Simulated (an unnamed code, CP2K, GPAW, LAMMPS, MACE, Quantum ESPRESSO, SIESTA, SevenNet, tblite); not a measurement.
**GPAW runs on glassy 83P2O5-8BaO-8K2O (mol %) (75 atoms)**

How do the settings of GPAW change the result for glassy 83P2O5-8BaO-8K2O (mol %) (75 atoms)? A plane-wave run serves as the yardstick.

Program: GPAW 26.7.0. Level of theory: the method is named at each step. Results are calculated unless marked as measured.

## (1) Starting point

The cell holds 75 atoms: 20 P, 1 Ba, 2 K and 52 O. Its edges and angles: a = 10.140 Å, b = 10.140 Å, c = 10.140 Å, α = 90.0°, β = 90.0°, γ = 90.0°. 75 atoms (20 P, 1 Ba, 2 K, 52 O) placed at random at 2.53 g/cm³, melted at 4000 K for 10 ps at fixed volume with the Morse and Coulomb pair potential with partial charges (Pedone, Malavasi, Menziani, Cormack and Segre, J. Phys. Chem. B 110, 11780 (2006)). Quenched from 4000 K to 300 K at 20 K/ps and fixed volume, held 10 ps at zero pressure.

The yardstick, on the same geometry:

| Item | Value |
| --- | --- |
| method | Kohn-Sham DFT, PBE, PAW, plane waves (unnamed code); cutoff 420 eV, Γ point, fermi-dirac smearing of 0.05 eV; PAW set soft_2 |
| r.m.s. force component | 1.543 eV/Å |
| longest force | 8.113 eV/Å |
| pressure | 2.391 GPa |
| gap (highest filled to lowest empty level) | 0.2593 eV |
| SCF cycles | 13 |
| time | 9.6 s on 8 threads of Arm Neoverse V1, shared host |
| CPU time | 68 s |

## (2) PBE, LCAO dzp, h 0.18 Å

Method: Kohn-Sham DFT, PBE, PAW, atomic orbitals (dzp).

run.py

```python
import numpy as np
from ase.io import read
from gpaw import GPAW, FermiDirac

atoms = read("structure.xyz")
atoms.calc = GPAW(
    mode="lcao",
    basis="dzp",
    h=0.18,
    xc="PBE",
    kpts={"size": (1, 1, 1), "gamma": True},
    occupations=FermiDirac(0.05),
    maxiter=200,
    symmetry={"point_group": False},
    txt="gpaw.txt",
)
energy = atoms.get_potential_energy(force_consistent=True)
forces = atoms.get_forces()
print(f"energy {energy:.6f} eV")
print("forces (eV/A)")
for i, (a, f) in enumerate(zip(atoms, forces)):
    print(f"{i:4d} {a.symbol:2s} {f[0]:10.5f} {f[1]:10.5f} {f[2]:10.5f}")
print(f"Fermi level {atoms.calc.get_fermi_level():.4f} eV")
for k in range(len(atoms.calc.get_ibz_k_points())):
    for s in range(atoms.calc.get_number_of_spins()):
        e = atoms.calc.get_eigenvalues(kpt=k, spin=s)
        n = np.searchsorted(e, atoms.calc.get_fermi_level())
        print(f"k {k} spin {s} levels about the Fermi level:", np.round(e[max(n - 6, 0):n], 4).tolist(), "|", np.round(e[n:n + 6], 4).tolist())
```

structure.xyz

```xyz
75
Lattice="10.13964 0.00000 0.00000 0.00000 10.13964 0.00000 0.00000 0.00000 10.13964" Properties=species:S:1:pos:R:3 pbc="T T T"
P 0.89918 6.23263 6.16064
P 6.53530 1.09944 8.88496
P 2.82105 1.21706 0.84909
P 8.22365 5.99395 4.93456
P 4.69161 5.37888 2.58145
P 3.06937 4.16638 0.18738
P 5.03433 7.84646 8.14081
P 4.74637 4.81734 7.75155
P 10.05528 7.93143 8.52561
P 6.65992 8.43456 5.57335
P 6.77369 3.46157 4.00719
P 7.64407 1.23268 6.06442
P 7.57269 4.81156 9.07173
P 2.49952 9.66946 8.43152
P 8.50584 8.79644 2.07193
P 9.45603 3.80328 2.18509
P 0.35996 6.49150 1.04824
P 9.15964 1.24870 0.40123
P 5.25193 1.09011 2.76832
P 5.79349 7.71738 0.94623
Ba 2.85573 8.43547 3.59592
K 2.08187 2.37308 4.96254
K 0.76311 2.75778 7.52594
O 8.37149 6.12505 3.46613
O 9.56807 7.71079 1.59588
O 6.20820 4.74697 8.29473
O 3.85357 4.49511 9.04821
O 3.99877 4.56740 1.44003
O 7.14743 4.53161 0.32954
O 5.84064 8.25417 6.91797
O 0.21080 7.00244 9.74632
O 7.78440 1.29260 9.81324
O 7.91886 6.27684 8.88892
O 1.62954 7.30389 5.43099
O 6.98530 1.43892 7.43590
O 0.23838 1.14132 9.71276
O 4.24212 1.30477 1.60815
O 5.69290 2.45024 3.34344
O 5.50978 2.12273 9.30890
O 4.47483 0.38419 3.88206
O 5.72880 8.06284 4.50271
O 7.17126 9.90856 5.70527
O 1.75183 4.92584 0.07939
O 9.29643 2.53552 1.24363
O 3.65199 8.60470 8.16089
O 2.69319 2.67950 0.39169
O 4.68979 8.70762 1.35253
O 5.51424 7.49684 9.60437
O 4.58281 6.40115 7.65401
O 1.20814 8.83974 8.59395
O 0.22257 6.99737 7.34201
O 5.97620 9.82693 8.85687
O 8.99062 10.09432 1.26340
O 9.10235 1.31562 6.16500
O 1.82169 0.81198 1.85616
O 5.35606 6.50651 1.77099
[... 15 atom lines left out ...]
O 8.49073 8.90331 3.52018
O 0.48001 3.68201 3.13538
O 1.65438 6.85916 1.68460
O 6.52608 0.46815 2.27108
```

Command:

```console
OMP_NUM_THREADS=1 python run.py > output.txt
```

The log of the run:

```text
energy -456.085689 eV
forces (eV/A)
   0 P     1.29281   -0.73593   -0.08938
   1 P    -5.32318    0.14178    2.44100
   2 P     1.64965   -1.59401    4.51686
   3 P     0.12745   -1.48510   -5.04701
   4 P     0.69538   -1.15922    0.84468
   5 P    -2.59213    3.93914    1.53037
   6 P     0.73240    0.63251    1.65088
   7 P     4.43167   -1.14629    1.32420
   8 P    -2.63189   -0.73854   -0.51171
   9 P    -2.17159    0.72927   -2.82443
  10 P     1.03924    1.98862   -2.09685
  11 P     2.24180    0.47758    0.83096
  12 P     2.93638    1.33573    1.44020
  13 P    -0.10221    2.45406   -2.46522
  14 P     1.00813   -0.70312   -0.38205
  15 P     0.15536   -1.35736    3.79489
  16 P     0.24019    1.17372    2.59634
  17 P     0.19815   -0.81762   -2.16219
  18 P     2.53885   -5.70395    1.42514
  19 P    -2.76505    6.58291    4.02058
  20 Ba    0.82153    0.16625   -0.97317
  21 K     0.48423    0.07653   -0.89051
  22 K    -0.96494    0.15315    1.22600
  23 O    -0.10432    0.88640   -1.25815
[...]
67 O    -1.02004   -1.21112   -1.77995
  68 O    -0.95524   -1.02834    2.84740
  69 O    -2.18901    1.50823    2.44387
  70 O    -0.40124   -0.04265   -0.31759
  71 O     0.10880    0.89814    2.29026
  72 O     0.15938   -0.61193    0.10727
  73 O     1.24525   -0.13857    0.78811
  74 O     0.44777    0.07657   -0.45655
Fermi level 4.4424 eV
k 0 spin 0 levels about the Fermi level: [2.7557, 2.8896, 3.0349, 3.555, 3.7884, 4.3493] | [4.5356, 5.2754, 5.6109, 6.1334, 6.3874, 6.6313]
```

gpaw.txt:

```text
Input parameters:
  mode=LCAO(),
  basis={'default': 'dzp'},
  h=0.18,
  kpts=MonkhorstPack(size=(1, 1, 1), gamma=True),
  maxiter=200,
  occupations=Occupations(name='fermi-dirac', width=0.05, fixmagmom=False),
  symmetry=Symmetry(point_group=False),
  xc=XC(name='PBE')
Unit cell  # Å
| periodic |         x |         y |         z |   lengths |    angles |
|----------|-----------|-----------|-----------|-----------|-----------|
|      yes | 10.139640 |  0.000000 |  0.000000 | 10.139640 | 90.000000 |
|      yes |  0.000000 | 10.139640 |  0.000000 | 10.139640 | 90.000000 |
|      yes |  0.000000 |  0.000000 | 10.139640 | 10.139640 | 90.000000 |
Number of symmetries: 1
Symmetry operations  # r_c * U_cc + t_c -> r_c
|   | kind |            matrix            |
|---|------|------------------------------|
| 0 |  E   |  1, 0, 0,  0, 1, 0,  0, 0, 1 |
BZ-sampling:
  Number of BZ points: 1
  Number of IBZ points: 1
  Monkhorst-Pack size: [1, 1, 1]
  Monkhorst-Pack shift: [0, 0, 0]
[... lines left out ...]
  Fermi-Dirac:
    width: 0.0500  # eV
FastPoissonSolver using
    Stencil: 6*3+1=19 point O(h^6) finite-difference Laplacian
xc functional:
  name: PBE with 2 nearest neighbor stencil
interpolation: tri-quintic # 5. degree polynomial
convergence criteria:
- Maximum [total energy] change in last 3 cyles: 0.0005 eV / valence electron
- Maximum integral of absolute [dens]ity change: 0.0001 electrons / valence electron
- Maximum integral of absolute [eigenst]ate change: 4e-08 eV^2 / valence electron
maximum number of iterations: 200
SCF iterations
|iter     |      energy | eigst |  dens |
|---------|-------------|-------|-------|
|iter:   1| -520.955118 |      c|       |
|iter:   2| -505.372356 |      c| -0.82 |
|iter:   3| -456.985618 |      c| -0.87 |
|iter:   4| -463.800300 |      c| -1.47 |
[...]
|iter:   8| -456.129615c|      c| -2.39 |
[...]
|iter:  10| -456.160164 |      c| -2.10 |
|iter:  11| -456.116167 |      c| -2.74 |
|iter:  12| -456.051136c|      c| -2.86 |
|iter:  13| -456.051645c|      c| -3.54 |
|iter:  14| -456.046558c|      c| -3.55 |
|iter:  15| -456.046220c|      c| -4.44c|
Converged in 15 steps
Energy contributions relative to reference atoms: (reference = -546224.941781)
Energy contributions:
  Kinetic:         453.277854
  Coulomb:        -317.304703
  Zero:              5.923558
  External:          0.000000
  Xc:             -597.903460
  Entropy:          -0.078938
  Spinorbit:         0.000000
  ----------------------------
  Free energy:    -456.085689
  Extrapolated:   -456.046220
dipole moment: (-27.623447, 23.018273, -47.203478)  # |e|*Ang
Fermi level: 4.442
Eigenvalues  # (at kpt = [0.000, 0.000, 0.000])
| band index |      eig [eV] | occ [0-2] |
|------------|---------------|-----------|
|          0 |       -27.153 |     2.000 |
|        ... |               |           |
|        212 |         2.608 |     2.000 |
|        213 |         2.641 |     2.000 |
[...]
|        227 |         7.427 |     0.000 |
|        ... |               |           |
|        267 |        10.996 |     0.000 |
Gap: 0.186 eV
Transition (v -> c):
  (s=0, k=0, n=219, [0.00, 0.00, 0.00]) -> (s=0, k=0, n=220, [0.00, 0.00, 0.00])
No difference between direct/indirect transitions
```

Hardware: 1 thread of Arm Neoverse V1, shared host.

Banners, paths, timers and routine set-up lines are dropped from the logs unmarked, and long logs keep their key lines alone; longer cuts are marked.

Compared with the plane-wave run:

```
r.m.s. force component                           : 1.7 eV/Å
r.m.s. difference of force components            : 551.5 meV/Å
longest difference of force vectors              : 1799 meV/Å
force difference over r.m.s. force               : 35.73 %
slope of forces against the reference's          : 1.043
correlation of force components                  : 0.9467
gap (highest filled to lowest empty level) : 0.1863 eV
gap difference                                   : -0.073 eV
```

This run lies far from the reference in forces at the same functional.

Length of the force difference by element (eV/Å):

```
element  atoms  mean  most
     Ba      1  0.26  0.26
      K      2  0.23  0.23
      O     52  0.95   1.8
      P     20  0.42  0.73
```

Levels nearest the highest filled one (eV from it): -1.59, -1.46, -1.31, -0.79, -0.56, 0.00, 0.19, 0.93, 1.26, 1.78, 2.04, 2.28.

A closer look about O52, which has 1 bonded neighbour where the commonest count for O is 2: 9 atoms, nearest first, numbered in the order of the input, with positions taken from that point.

```
atom      x      y      z  distance (Å)  bonds     Fx     Fy  Fz (eV/Å)
 O52   0.00   0.00   0.00          0.00      1   0.13  -1.69       0.16
  P2   0.56   1.41   0.03          1.52      4  -5.32   0.14       2.44
  P7  -0.94  -1.98  -0.72          2.31      4   0.73   0.63       1.65
 O35   1.01   1.75  -1.42          2.47      2  -0.06   1.90      -2.10
 O48  -0.46  -2.33   0.75          2.49      2   0.59  -2.26      -3.62
 O30  -0.14  -1.57  -1.94          2.50      2   0.17   0.52       1.10
 O39  -0.47   2.44   0.45          2.52      1  -0.08   0.34      -0.18
 O32   1.81   1.61   0.96          2.60      2   1.18   0.40       0.54
 O45  -2.32  -1.22  -0.70          2.72      2   0.16  -1.17       0.18
```

Atoms are counted from 1 here, from 0 in the log.

Forces lie 36 % from the reference's.

## (3) PBE, LCAO sz(dzp), h 0.18 Å

Method: Kohn-Sham DFT, PBE, PAW, atomic orbitals (sz(dzp)).

Changes to run.py since step 2:

```diff
@@ -7,3 +7,3 @@
     mode="lcao",
-    basis="dzp",
+    basis="sz(dzp)",
     h=0.18,
```

structure.xyz is that of step 2.

The log of the run:

```text
energy -241.549496 eV
forces (eV/A)
   0 P    -0.40529   -1.55261   -0.65899
   1 P    -2.98087   -0.33886    2.12929
   2 P     3.74668   -1.38999    1.71557
   3 P    -0.29693   -1.37164   -1.41027
   4 P     3.32335   -2.26322   -0.70586
   5 P    -0.70555    2.54433    2.00649
[...]
72 O     6.01289   -1.27115    4.85585
  73 O     8.00555    2.14539    4.24917
  74 O     6.81747   -3.18822   -2.92597
Fermi level 4.8263 eV
k 0 spin 0 levels about the Fermi level: [4.186, 4.2224, 4.2958, 4.3429, 4.5723, 4.7887] | [4.8624, 5.8779, 6.0948, 6.5132, 6.8921, 7.1764]
```

gpaw.txt:

```text
Input parameters:
  mode=LCAO(),
  basis={'default': 'sz(dzp)'},
  h=0.18,
  kpts=MonkhorstPack(size=(1, 1, 1), gamma=True),
  maxiter=200,
  occupations=Occupations(name='fermi-dirac', width=0.05, fixmagmom=False),
[... lines left out ...]
  Fermi-Dirac:
[... lines left out ...]
convergence criteria:
- Maximum [total energy] change in last 3 cyles: 0.0005 eV / valence electron
[... lines left out ...]
Converged in 23 steps
[... lines left out ...]
  Free energy:    -241.549496
[... lines left out ...]
Fermi level: 4.826
[... lines left out ...]
|        ... |               |           |
|        267 |        12.909 |     0.000 |
Gap: 0.074 eV
Transition (v -> c):
  (s=0, k=0, n=219, [0.00, 0.00, 0.00]) -> (s=0, k=0, n=220, [0.00, 0.00, 0.00])
No difference between direct/indirect transitions
```

Hardware: 1 thread.

Numbers from this run, and their distance from the reference:

* r.m.s. force component: 3.396 eV/Å
* r.m.s. difference of force components: 3209 meV/Å
* longest difference of force vectors: 10490 meV/Å
* force difference over r.m.s. force: 207.9 %
* slope of forces against the reference's: 0.7596
* correlation of force components: 0.3452
* gap (highest filled to lowest empty level): 0.0737 eV
* gap difference: -0.1856 eV

This is a coarse setting, run to see what it loses.

Against the first run (36 %), the force difference from the reference is 208 % (23 SCF steps against 15), with 317 basis functions against 1003: the smaller basis costs accuracy.

## (4) A run with a doubtful setting

Changes to run.py since step 3:

```diff
@@ -7,8 +7,8 @@
     mode="lcao",
-    basis="sz(dzp)",
+    basis="dzp",
     h=0.18,
-    xc="PBE",
+    xc="PBE96",
     kpts={"size": (1, 1, 1), "gamma": True},
     occupations=FermiDirac(0.05),
-    maxiter=200,
+    maxiter=60,
     symmetry={"point_group": False},
```

structure.xyz is that of step 3.

The log of the run:

```text
ValueError: not enough values to unpack (expected 2, got 1)
NameError: Unknown functional: PBE96.
```

gpaw.txt:

```text
Input parameters:
  mode=LCAO(),
  basis={'default': 'dzp'},
  h=0.18,
  kpts=MonkhorstPack(size=(1, 1, 1), gamma=True),
  maxiter=60,
  occupations=Occupations(name='fermi-dirac', width=0.05, fixmagmom=False),
  symmetry=Symmetry(point_group=False),
  xc=XC(name='PBE96')
```

The program stopped at the start. The fault in the input: an unknown functional (functional PBE96).

## (5) Side by side

Differences are against the plane-wave reference, forces as r.m.s. over components; share is that over the reference's r.m.s. force, slope the least-squares factor from reference forces to these. Total energies of different programs have different zeros and aren't compared.

```
                                      run  Δ force, r.m.s. (meV/Å)  share (%)  slope  Δ gap (eV)  cores  CPU time  memory (GiB)
                                reference                        -          -      -           -      8      68 s           1.3
             GPAW PBE, LCAO dzp, h 0.18 Å                      551       35.7  1.043      -0.073      1         -             -
GPAW PBE, LCAO sz(dzp), h 0.18 Å (coarse)                     3209        208  0.760      -0.186      1         -             -
```

Rows marked coarse were listed beforehand as settings not expected to be converged; some can still land near the reference.

CPU time is summed over cores on a shared host, where runs went side by side, so it is rough.

## (6) What came out

* nearest in forces: GPAW PBE, LCAO dzp, h 0.18 Å, 36 %

In words: The PBE run in local orbitals, coarse settings apart, differs by 36 % (GPAW PBE, LCAO dzp, h 0.18 Å); basis, grid and potentials can all enter. Runs with settings chosen to be coarse differ by 208 % (GPAW PBE, LCAO sz(dzp), h 0.18 Å), their programs' other errors included. At the same functional, gaps differ from the reference's 0.259 eV by between -0.19 and -0.07 eV. The quench rate of 20 K/ps is many orders above laboratory rates, so the cell is likely richer in defects and strain than a real sample. The network of bonds at the start is that of the classical potential that made the cell, and needn't be the one that DFT or experiment would give. The reference's stress is far from hydrostatic: its diagonal is -0.1, 1.7, 5.5 GPa, compression counted positive. The electronic-structure runs sample only Γ, in a cell whose shortest periodic width is 10 Å. Spin–orbit coupling is left out, which matters for the levels of the heavy elements.

[Also dropped from logs without a mark: logging warnings of Python, and SIESTA's first energy breakdown and zero terms.]

[Logs are printed without paths, hosts, clocks, repeated set-up lines and the standing remarks that a program may print on its own settings, such as how far it seeks lower states.]

[Hosts, paths, dates, database ids (printed as entryN), source tags and the programs' standing remarks are cut or masked in the printed files.]

[This study's Quantum ESPRESSO runs used version 7.5.]
